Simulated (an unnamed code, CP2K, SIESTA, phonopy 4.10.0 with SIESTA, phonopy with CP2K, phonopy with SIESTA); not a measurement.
# ZrO2 (P4_2/nmc): zone-centre modes from displaced atoms, part 2 of 2

Aim: the zone-centre modes of ZrO2 (P4_2/nmc) from the forces on displaced atoms, in more than one program.

unnamed code; DFT LDA, scalar-relativistic, plane waves, PAW (first level; the others are named where they enter).

So far, highest optical zone-centre mode (no LO-TO term) (cm⁻¹): step 5 (reference phonons by linear response, LDA) 661; step 9 (force constants by phonopy, CP2K LDA DZVP-MOLOPT-SR-GTH) 665.

## Step 11: Relaxing the atoms, SIESTA LDA SZP

The cell is kept, and the atoms are brought to rest at this level, so that the force constants belong to its own geometry. Strictly confined atomic orbitals (SZP) keep the basis small; forces then carry an error of the basis and a ripple from the real-space grid.

This step: DFT LDA, numerical atomic orbitals (SZP), PseudoDojo norm-conserving pseudopotentials converted to PSML (SIESTA 5.4.2).

relax.py reads:

```python
import os
import numpy as np
from ase.io import read, write
from ase.units import Rydberg
from ase.calculators.siesta import Siesta
from ase.calculators.siesta.parameters import Species
from ase.constraints import FixSymmetry
from ase.optimize import BFGS

def calculator(label):
    return Siesta(label='siesta', directory=label, command='mpirun -n 4 siesta < PREFIX.fdf > PREFIX.out', xc='PW92', basis_set='SZP',
                  energy_shift=0.02 * Rydberg, mesh_cutoff=800 * Rydberg, spin='non-polarized', pseudo_path=os.path.abspath('pseudo'), symlink_pseudos=True,
                  species=[Species(symbol=e, basis_set='SZP', pseudopotential=e + '.psml') for e in ['Zr', 'O']],
                  fdf_arguments={'kgrid.MonkhorstPack': ['6 0 0 0.0', '0 6 0 0.0', '0 0 4 0.0'], 'SCF.DM.Tolerance': 1e-6, 'MaxSCFIterations': 200, 'SCF.MustConverge': True,
                                 'ElectronicTemperature': '0.01 eV', 'SCF.Mixer.Weight': 0.2, 'SCF.Mixer.History': 8, 'Diag.ParallelOverK': True,
                                 'Grid.CellSampling': ['0.5 0.5 0.0', '0.5 0.0 0.5', '0.0 0.5 0.5']})

atoms = read('POSCAR')
atoms.set_constraint(FixSymmetry(atoms, symprec=1e-3))
atoms.calc = calculator('relax')
opt = BFGS(atoms, trajectory='relax.traj')
if not opt.run(fmax=0.002, steps=80):
    raise RuntimeError('relaxation not converged')
print('cell', atoms.cell.cellpar().round(4), 'volume per atom', round(atoms.get_volume() / len(atoms), 4))
```

POSCAR reads:

```
Zr O 
 1.0000000000000000
     3.5574333990168809   -0.0000000000000000    0.0000000000000000
    -0.0000000000000000    3.5574333990168809   -0.0000000000000000
     0.0000000000000000   -0.0000000000000000    5.1108732459790298
 Zr  O  
   2   4
Direct
  0.0000000000000000 -0.0000000000000000  0.0000000000000000
  0.5000000000000000  0.5000000000000000  0.5000000000000000
 -0.0000000000000000  0.5000000000000000  0.2070840162989497
 -0.0000000000000000  0.5000000000000000  0.7070840162989498
  0.5000000000000000 -0.0000000000000000  0.2929159837010503
  0.5000000000000000  0.0000000000000000  0.7929159837010502
```

Command:

```bash
> python relax.py
```

The steps of the relaxation:

| step | energy less that of the first step (eV) | largest force (eV/Å) |
| --- | --- | --- |
| 1 | 0.0000 | 0.2169 |
| 2 | -0.0026 | 0.2006 |
| 3 | -0.0193 | 0.0309 |
| 4 | -0.0197 | 0.0029 |
| 5 | -0.0197 | 0.0008 |

The atoms that moved most (Å):

```csv
atom,dx,dy,dz,length
O3,0.000,0.000,0.049,0.049
O5,0.000,0.000,-0.049,0.049
O6,0.000,0.000,-0.049,0.049
O4,0.000,0.000,0.049,0.049
```

Final coordinates:

```xyz
6
Lattice="3.5574 0.0000 0.0000 0.0000 3.5574 0.0000 0.0000 0.0000 5.1109" Properties=species:S:1:pos:R:3 pbc="T T T"
Zr    0.0000    0.0000    0.0000
Zr    1.7787    1.7787    2.5554
O     0.0000    1.7787    1.1071
O     0.0000    1.7787    3.6626
O     1.7787    0.0000    1.4483
O     1.7787    0.0000    4.0037
```

The free energy falls by 3.3 meV an atom, and the optimiser's largest gradient ends at 7.6e-4 eV/Å.

## Step 12: Displaced cells, SIESTA LDA SZP

forces.py reads:

```python
import os
import numpy as np
from ase.io import read, write
from ase.units import Rydberg
from ase.calculators.siesta import Siesta
from ase.calculators.siesta.parameters import Species
from glob import glob

def calculator(label):
    return Siesta(label='siesta', directory=label, command='mpirun -n 4 siesta < PREFIX.fdf > PREFIX.out', xc='PW92', basis_set='SZP',
                  energy_shift=0.02 * Rydberg, mesh_cutoff=800 * Rydberg, spin='non-polarized', pseudo_path=os.path.abspath('pseudo'), symlink_pseudos=True,
                  species=[Species(symbol=e, basis_set='SZP', pseudopotential=e + '.psml') for e in ['Zr', 'O']],
                  fdf_arguments={'kgrid.MonkhorstPack': ['6 0 0 0.0', '0 6 0 0.0', '0 0 4 0.0'], 'SCF.DM.Tolerance': 1e-6, 'MaxSCFIterations': 200, 'SCF.MustConverge': True,
                                 'ElectronicTemperature': '0.01 eV', 'SCF.Mixer.Weight': 0.2, 'SCF.Mixer.History': 8, 'Diag.ParallelOverK': True,
                                 'Grid.CellSampling': ['0.5 0.5 0.0', '0.5 0.0 0.5', '0.0 0.5 0.5']})

forces = []
for name in sorted(glob('POSCAR-*')):
    atoms = read(name, format='vasp')
    atoms.calc = calculator(name.replace('POSCAR', 'disp'))
    forces.append(atoms.get_forces())
    print(name, 'energy', round(atoms.get_potential_energy(), 6), 'eV  largest force', round(float(abs(forces[-1]).max()), 5), 'eV/A', flush=True)
np.save('forces.npy', np.array(forces))
```

POSCAR reads:

```
Zr O 
 1.0000000000000000
     3.5574333999999994    0.0000000000000000    0.0000000000000000
     0.0000000000000000    3.5574333999999994    0.0000000000000000
     0.0000000000000000    0.0000000000000000    5.1108732000000003
 Zr  O  
   2   4
Direct
  0.0000000000000000  0.0000000000000000  0.0000000000000000
  0.5000000000000000  0.5000000000000000  0.5000000000000000
  0.0000000000000000  0.5000000000000000  0.2166239000000000
  0.0000000000000000  0.5000000000000000  0.7166239000000000
  0.5000000000000000  0.0000000000000000  0.2833761000000000
  0.5000000000000000  0.0000000000000000  0.7833761000000000
```

displace.py reads:

```python
import phonopy
from phonopy.interface.calculator import read_crystal_structure, write_supercells_with_displacements

cell, info = read_crystal_structure('POSCAR', interface_mode='vasp')
ph = phonopy.Phonopy(cell, supercell_matrix=[1, 1, 1], primitive_matrix='P')
ph.generate_displacements(distance=0.02)
write_supercells_with_displacements('vasp', ph.supercell, ph.supercells_with_displacements)
ph.save('phonopy_disp.yaml')
print(len(ph.supercells_with_displacements), 'displaced supercells of', len(ph.supercell), 'atoms')
```

Command:

```bash
> python displace.py
> python forces.py
```

Worked out from the results:

| Quantity | Value |
| --- | --- |
| net force left over, by displaced cell | 2.20e-4, 3.00e-5, 9.80e-4, 0.00101 eV/Å |

The largest force components lie between 0.20 and 0.46 eV/Å.

## Step 13: Force constants by phonopy, SIESTA LDA SZP

phonons.py reads:

```python
import numpy as np
import phonopy

ph = phonopy.load('phonopy_disp.yaml', produce_fc=False, is_nac=False)
f = np.load('forces.npy')
ph.forces = f - f.mean(axis=1, keepdims=True)
ph.produce_force_constants()
ph.symmetrize_force_constants()
ph.run_qpoints([[0, 0, 0]])
print('THz', np.round(ph.qpoints.frequencies[0], 3))
ph.set_irreps([0, 0, 0], degeneracy_tolerance=0.05)
ph.show_irreps()
```

Command:

```bash
> python phonons.py
```

Worked out from the results:

```
highest optical zone-centre mode (no LO-TO term) : 679.8 cm⁻¹
lowest optical zone-centre mode                  : 139.2 cm⁻¹
```

No LO-TO term; unit eigenvectors of the mass-weighted matrix. The modes at Γ (shares of kinetic energy by element, %):

```
mode  frequency (cm⁻¹)  Zr %  O %
   1               0.0    74   26
   2               0.0    74   26
   3               0.0    74   26
   4             139.1    98    2
   5             139.1    98    2
   6             202.7    16   84
   7             202.7    16   84
   8             239.9     0  100
   9             348.8    26   74
  10             348.9    95    5
  11             447.1    10   90
  12             447.1    10   90
  13             497.8     0  100
  14             497.8     0  100
  15             609.1     5   95
  16             672.5     2   98
  17             672.5     2   98
  18             679.8     0  100
```

The highest optical mode goes from 661 cm⁻¹ in the first level to 680 cm⁻¹ in the same cell.

## Step 14: The two compared: unnamed-code LDA and SIESTA LDA SZP

Modes are paired by rank here, not by symmetry.

The SIESTA run has an energy shift of 0.02 Ry.

Numbers from this step:

* root-mean-square difference: 29.22 cm⁻¹
* largest difference: 58.04 cm⁻¹

The 12 of 15 modes that differ most. Frequencies side by side:

```
q (reciprocal lattice)  mode  unnamed LDA (cm⁻¹)  SIESTA LDA SZP (cm⁻¹)
                 0 0 0     6              144.7                  202.8
                 0 0 0     7              144.7                  202.8
                 0 0 0     8              266.3                  239.9
                 0 0 0     9              322.1                  348.8
                 0 0 0    10              333.7                  348.9
                 0 0 0    11              440.9                  447.1
                 0 0 0    13              461.7                  497.8
                 0 0 0    14              461.7                  497.8
                 0 0 0    15              598.3                  609.1
                 0 0 0    16              647.6                  672.5
                 0 0 0    17              647.6                  672.5
                 0 0 0    18              660.9                  679.8
```

The largest difference on the solved modes is 58.0 cm⁻¹, 8.8 % of the first level's highest frequency, between 145 and 203 cm⁻¹ as paired by rank.

## Step 15: The ladder

Results are set side by side.

Optical modes at the zone centre, no LO-TO term. Levels:

```
                           level  volume (Å³/atom)  highest (cm⁻¹)  median (cm⁻¹)  lowest optical (cm⁻¹)  imaginary modes  CPU time (s)
                     unnamed LDA             10.78           660.9          440.9                  142.8                0            97
CP2K LDA DZVP-MOLOPT-SR-GTH 1200             10.78           665.2            442                  143.1                0             -
                  SIESTA LDA SZP             10.78           679.8          447.1                  139.2                0             -
```

The highest mode spans 660.9 to 679.8 cm⁻¹ over the rows.

## Step 16: What came out

- space group after relaxation: P4_2/nmc
- volume per atom: 10.8 Å³
- gap on the k-mesh: 3.98 eV
- highest and lowest optical mode, unnamed-code LDA: 661 and 143 cm⁻¹
- highest and lowest optical mode, CP2K LDA DZVP-MOLOPT-SR-GTH 1200: 665 and 143 cm⁻¹
- highest and lowest optical mode, SIESTA LDA SZP: 680 and 139 cm⁻¹
- highest optical zone-centre mode (no LO-TO term) (first level): 660.9 cm⁻¹

**Reading.** With unnamed-code LDA the optical modes of ZrO2 at the zone centre run from 143 to 661 cm⁻¹, so it is stable at Γ. Without the LO-TO term the highest polar mode is the transverse one. In the first level's cell, CP2K LDA DZVP-MOLOPT-SR-GTH 1200 misses unnamed-code LDA by 0.66 %, and SIESTA LDA SZP, the farthest, misses it by 4.4 % of its highest frequency (root mean square). CP2K LDA DZVP-MOLOPT-SR-GTH 1200 and SIESTA LDA SZP stand 3.9 % apart by the same measure. Where modes are paired by rank, a crossing of modes can hide larger changes than these shares show. No phonons were obtained from SIESTA LDA TZP. No row of the table has an imaginary mode at the zone centre; other wavevectors were not solved. No LO-TO term was added to the displaced-cell results, so polar modes near Γ lack their splitting. These are harmonic frequencies at zero temperature: anharmonic shifts and linewidths and thermal expansion are left out.

[Host names and launcher messages were left out of these logs when they were recorded.]

[Logs are printed without paths, hosts, clocks, repeated set-up lines and the standing remarks that a program may print on its own settings, such as how far it seeks lower states.]

[Hosts, paths, dates, database ids (printed as entryN), source tags and the programs' standing remarks are cut or masked in the printed files.]
